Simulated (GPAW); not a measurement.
## Li2O: convergence and level of theory in optics

How far do the settings move the optical read-outs of Li2O?

Program: GPAW 26.7.0. Level of theory: DFT, PBE, plane-wave PAW (GPAW data sets), scalar-relativistic, RPA, optical limit. Results are calculated unless marked as measured.

Most raw output is cut from this account.

### Step 1. The structure

The structure is cubic, space group Fm-3m (No. 225). The conventional cell has a = 4.610 Å, b = 4.610 Å, c = 4.610 Å, α = 90.00°, β = 90.00°, γ = 90.00°. O has 8 Li at 2.00 Å nearest. Li has 4 O at 2.00 Å nearest. Farther neighbours and most contacts between anions are not listed.

Structure file:

```cif
data_structure
_symmetry_space_group_name_H-M 'Fm-3m'
_symmetry_Int_Tables_number 225
_cell_length_a 4.6100
_cell_length_b 4.6100
_cell_length_c 4.6100
_cell_angle_alpha 90.000
_cell_angle_beta 90.000
_cell_angle_gamma 90.000
_cell_volume 97.97
loop_
_atom_site_label
_atom_site_type_symbol
_atom_site_symmetry_multiplicity
_atom_site_Wyckoff_symbol
_atom_site_fract_x
_atom_site_fract_y
_atom_site_fract_z
_atom_site_occupancy
O1 O 4 a 0.00000 0.00000 0.00000 1
Li1 Li 8 c 0.25000 0.25000 0.75000 1
```

### Step 2. Ground state

First the ground state: is it a metal or has it a gap?

This step: DFT, PBE, plane-wave PAW (GPAW data sets), scalar-relativistic, ground state (GPAW 26.7.0).

Contents of gs.py:

```python
from ase import Atoms
from ase.dft.bandgap import bandgap
from gpaw import GPAW, PW, FermiDirac

atoms = Atoms(['O', 'Li', 'Li'],
              cell=[[0.000000000000, 2.305000000000, 2.305000000000],
                    [2.305000000000, 0.000000000000, 2.305000000000],
                    [2.305000000000, 2.305000000000, 0.000000000000]],
              scaled_positions=[[0.000000000000, 0.000000000000, 0.000000000000],
                                [0.750000000000, 0.750000000000, 0.750000000000],
                                [0.250000000000, 0.250000000000, 0.250000000000]],
              pbc=[True, True, True])
atoms.calc = GPAW(mode=PW(500), xc='PBE', kpts={'size': (8, 8, 8), 'gamma': True},
                  occupations=FermiDirac(0.05), maxiter=150, txt='gs.txt')
print('energy (eV)', atoms.get_potential_energy())
print('Fermi level (eV)', atoms.calc.get_fermi_level())
print('valence electrons', atoms.calc.get_number_of_electrons())
print('gap (eV)', bandgap(atoms.calc, output=None)[0])
print('direct gap (eV)', bandgap(atoms.calc, direct=True, output=None)[0])
atoms.calc.write('gs.gpw')
```

Run with:

```bash
$ OMP_NUM_THREADS=1 python gs.py
```

The job ended after 4.2 s (1 thread of Arm Neoverse V2, shared host; peak memory 0.13 GiB).

This step gave:

```
energy                 : -14.00 eV
Fermi energy           : 3.077 eV
gap on the k-mesh      : 4.962 eV
direct gap on the mesh : 5.262 eV
electrons              : 8
```

There is a gap, 4.96 eV on this mesh (points off the mesh can give less), so no carriers' term is needed.

### Step 3. Bands for the response

At the fixed density, many empty bands are solved on the mesh of the response, since the spectrum sums over them.

This step: DFT, PBE, plane-wave PAW (GPAW data sets), scalar-relativistic, bands at fixed density (GPAW 26.7.0).

Contents of nscf.py:

```python
from ase.dft.bandgap import bandgap
from gpaw import GPAW, FermiDirac

calc = GPAW('gs.gpw').fixed_density(kpts={'size': (12, 12, 12), 'gamma': True}, nbands=25, convergence={'bands': 19},
                                    occupations=FermiDirac(0.001), txt='nscf.txt')
print('gap (eV)', bandgap(calc, output=None)[0])
print('direct gap (eV)', bandgap(calc, direct=True, output=None)[0])
print('top band over the Fermi level (eV)', min(calc.get_eigenvalues(kpt=k)[18] for k in range(len(calc.get_ibz_k_points()))) - calc.get_fermi_level())
calc.write('full.gpw', mode='all')
```

Run with:

```bash
$ OMP_NUM_THREADS=1 python nscf.py
```

Run time: 16 s. Hardware: 1 thread; peak memory 0.16 GiB.

### Step 4. Dielectric function, RPA

Local fields let the induced charge screen the field inside the cell, which as a rule lowers ε, most along directions where the density is uneven.

This step: DFT, PBE, plane-wave PAW (GPAW data sets), scalar-relativistic, RPA, optical limit (GPAW 26.7.0).

Contents of df.py:

```python
from gpaw.response.df import DielectricFunction

df = DielectricFunction('full.gpw', frequencies={'type': 'nonlinear', 'domega0': 0.03, 'omega2': 8},
                        ecut=60,
                        eta=0.2,
                        nbands=19,
                        txt='df.txt')
for direction in ['x']:
    df.get_dielectric_function(xc='RPA', direction=direction, filename=f'df_{direction}.csv')
```

Run with:

```bash
$ OMP_NUM_THREADS=1 python df.py
```

The job ended after 3.3 s (1 thread; peak memory 0.18 GiB).

Read-outs, printed or worked out from the files:

| Property | Result |
| --- | --- |
| electronic dielectric constant ε∞, mean over x, y and z (by symmetry where fewer were run) | 2.678 |
| main peak of Im epsilon, first axis | 7.398 eV |

Values under the direct gap are tails of Lorentzian lines. The Im ε, E ∥ x by photon energy; read off at these points:

photon energy (eV), Im ε, E ∥ x and a bar:
```
      0.0       0.00 
      1.0       0.01 
      2.0       0.02 
      3.0       0.03 
      4.0       0.07 #
      5.0       0.19 ##
      6.0       1.07 #########
      7.0       3.23 ###########################
      7.4       3.54 ##############################
      8.0       3.10 ##########################
      9.0       2.41 ####################
     10.0       0.51 ####
     11.0       1.86 ################
     12.0       1.89 ################
     13.0       2.58 ######################
     13.3       2.82 ########################
     14.0       2.46 #####################
     15.0       1.49 #############
     16.0       1.05 #########
     17.0       0.85 #######
     18.0       0.91 ########
     19.0       0.73 ######
     20.0       0.55 #####
     21.0       0.44 ####
```

The most distinct maxima of the Im ε, E ∥ x lie at 7.38 and 13.34 eV, the highest at 7.38 eV. 

### Step 5. ALDA kernel

ALDA on top of RPA lets exchange and correlation respond too.

This step: DFT, PBE, plane-wave PAW (GPAW data sets), scalar-relativistic, linear-response TDDFT with the ALDA kernel, optical limit (GPAW 26.7.0).

Edit df.py of step 4 so:

```diff
@@ -8,2 +8,2 @@
 for direction in ['x']:
-    df.get_dielectric_function(xc='RPA', direction=direction, filename=f'df_{direction}.csv')
+    df.get_dielectric_function(xc='ALDA', direction=direction, filename=f'df_{direction}.csv')
```

Run with:

```bash
$ OMP_NUM_THREADS=1 python df.py
```

The job ended after 3.6 s (1 thread; peak memory 0.24 GiB).

Numbers from this step:

* electronic dielectric constant ε∞, mean over x, y and z (by symmetry where fewer were run): 2.797
* main peak of Im epsilon, first axis: 6.880 eV

The runs together. Im ε against photon energy; read off at these points:

```csv
photon energy (eV),base run,ALDA kernel
0.0,0,0
1.0,0.00827,0.00936
2.0,0.0184,0.0210
3.0,0.0339,0.0390
4.0,0.0651,0.0762
5.0,0.189,0.229
6.0,1.07,1.37
6.9,3.25,4.04
7.0,3.23,3.90
7.4,3.54,3.99
8.0,3.10,3.24
9.0,2.41,2.02
10.0,0.512,0.483
11.0,1.86,1.99
12.0,1.89,1.91
13.0,2.58,2.85
13.3,2.82,3.07
14.0,2.46,2.56
15.0,1.49,1.51
16.0,1.05,1.06
17.0,0.851,0.880
18.0,0.911,0.934
19.0,0.727,0.730
20.0,0.551,0.537
21.0,0.441,0.434
```

ε∞ goes from 2.68 to 2.80 and the main peak goes from 7.40 to 6.88 eV, at about the same cost with the bands' step included (this step alone took 3.6 s, against 3.3 s).

### Step 6. Summary of results

- electronic dielectric constant ε∞, mean over x, y and z (by symmetry where fewer were run) (RPA): 2.68
- main peak of Im epsilon, first axis: 7.40 eV

**Reading.** ε∞ moves in “ALDA kernel” (+4 %). On the mesh the gap is 4.96 eV and the least direct gap 5.26 eV, so on this mesh the band edges lie at different points. In the base spectrum excitons and phonon-assisted transitions are missing; PBE gaps are as a rule too small, which pulls the onset down and ε∞ up. The sum runs over mesh points, so small or evenly spaced maxima can still be ripples of the mesh. In this version of GPAW the matrix elements of the optical limit are incomplete, which can lower ε − 1 by up to a tenth where first-row anions or d states rule, and shift it by more in d metals.

[Machine, clock and banner lines and Python warnings are left out of the logs.]

[Logs are printed without paths, hosts, clocks, repeated set-up lines and the standing remarks that a program may print on its own settings, such as how far it seeks lower states.]

[Hosts, paths, dates, database ids (printed as entryN), source tags and the programs' standing remarks are cut or masked in the printed files.]
